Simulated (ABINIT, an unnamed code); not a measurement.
## Mg2Sn (Fm-3m): zone-centre phonons

It takes space group Fm-3m (No. 225, cubic). Conventional cell: a = 6.637 Å, b = 6.637 Å, c = 6.637 Å, α = 90.00°, β = 90.00°, γ = 90.00°. Mg has 4 Sn at 2.87 Å nearest. Nearest to Sn lie 8 Mg at 2.87 Å. Farther neighbours are not listed.

```xyz
3
Lattice="0.0000 3.3187 3.3187 3.3187 0.0000 3.3187 3.3187 3.3187 0.0000" Properties=species:S:1:pos:R:3 pbc="T T T"
Mg    1.6593    1.6593    1.6593
Mg    4.9780    4.9780    4.9780
Sn    0.0000    0.0000    0.0000
```

```
method                                                                 : DFT LDA, scalar-relativistic, plane waves, HGH norm-conserving pseudopotentials
program                                                                : ABINIT 10.8.3
settings of one run                                                    : cutoff 30 Ha, 8×8×8 k-mesh, nonlocal form spherical harmonics, Gaussian occupations, smearing width 0.01 Ha, q point (0, 0, 0), tolvrs 1.00e-10
notes                                                                  : The database entry behind the starting cell differs from later determinations by our own check (about 0.4 % short). The program’s warnings: Pseudopotential file pspxc: 1, not equal TO input ixc: 7 
. The HGH files keep few electrons and have no core correction, which is cheap but rough for Mg and Sn. In a metal the frequencies hang on the k mesh and the smearing, most of all near Kohn anomalies.
space group after relaxation                                           : Fm-3m
volume per atom                                                        : 24.4 Å³
highest optical zone-centre mode (no LO-TO term)                       : 216.7 cm⁻¹
lowest optical zone-centre mode                                        : 191.6 cm⁻¹
imaginary optical modes at the zone centre (no q mesh in this session) : none
```

At the LDA level the optical modes of Mg2Sn (Fm-3m) at the zone centre run from 192 to 217 cm⁻¹. These are harmonic frequencies at zero temperature: anharmonic shifts and linewidths and thermal expansion are left out.

Wall times in the study that this comes from, which may hold more runs than are used here (LDA, Mg2Sn, 3 atoms), on shared hosts:

| program | run | k-mesh | cutoff | hardware | runs | wall time |
| --- | --- | --- | --- | --- | --- | --- |
| unnamed code | SCF | 6×6×6 | 1142.9 eV | 4 threads of Intel Xeon at 2.70GHz | 1 | 1.6 s |
| unnamed code | cell relaxation | 8×8×8 | 1142.9 eV | 4 threads of Intel Xeon at 2.70GHz | 1 | 10 s |

Each time is that of one step. Some steps read the files of earlier runs, which need not all be listed here.

[Host names and launcher messages were left out of these logs when they were recorded.]

[Logs are printed without paths, hosts, clocks, repeated set-up lines and the standing remarks that a program may print on its own settings, such as how far it seeks lower states.]

[Hosts, paths, dates, database ids (printed as entryN), source tags and the programs' standing remarks are cut or masked in the printed files.]
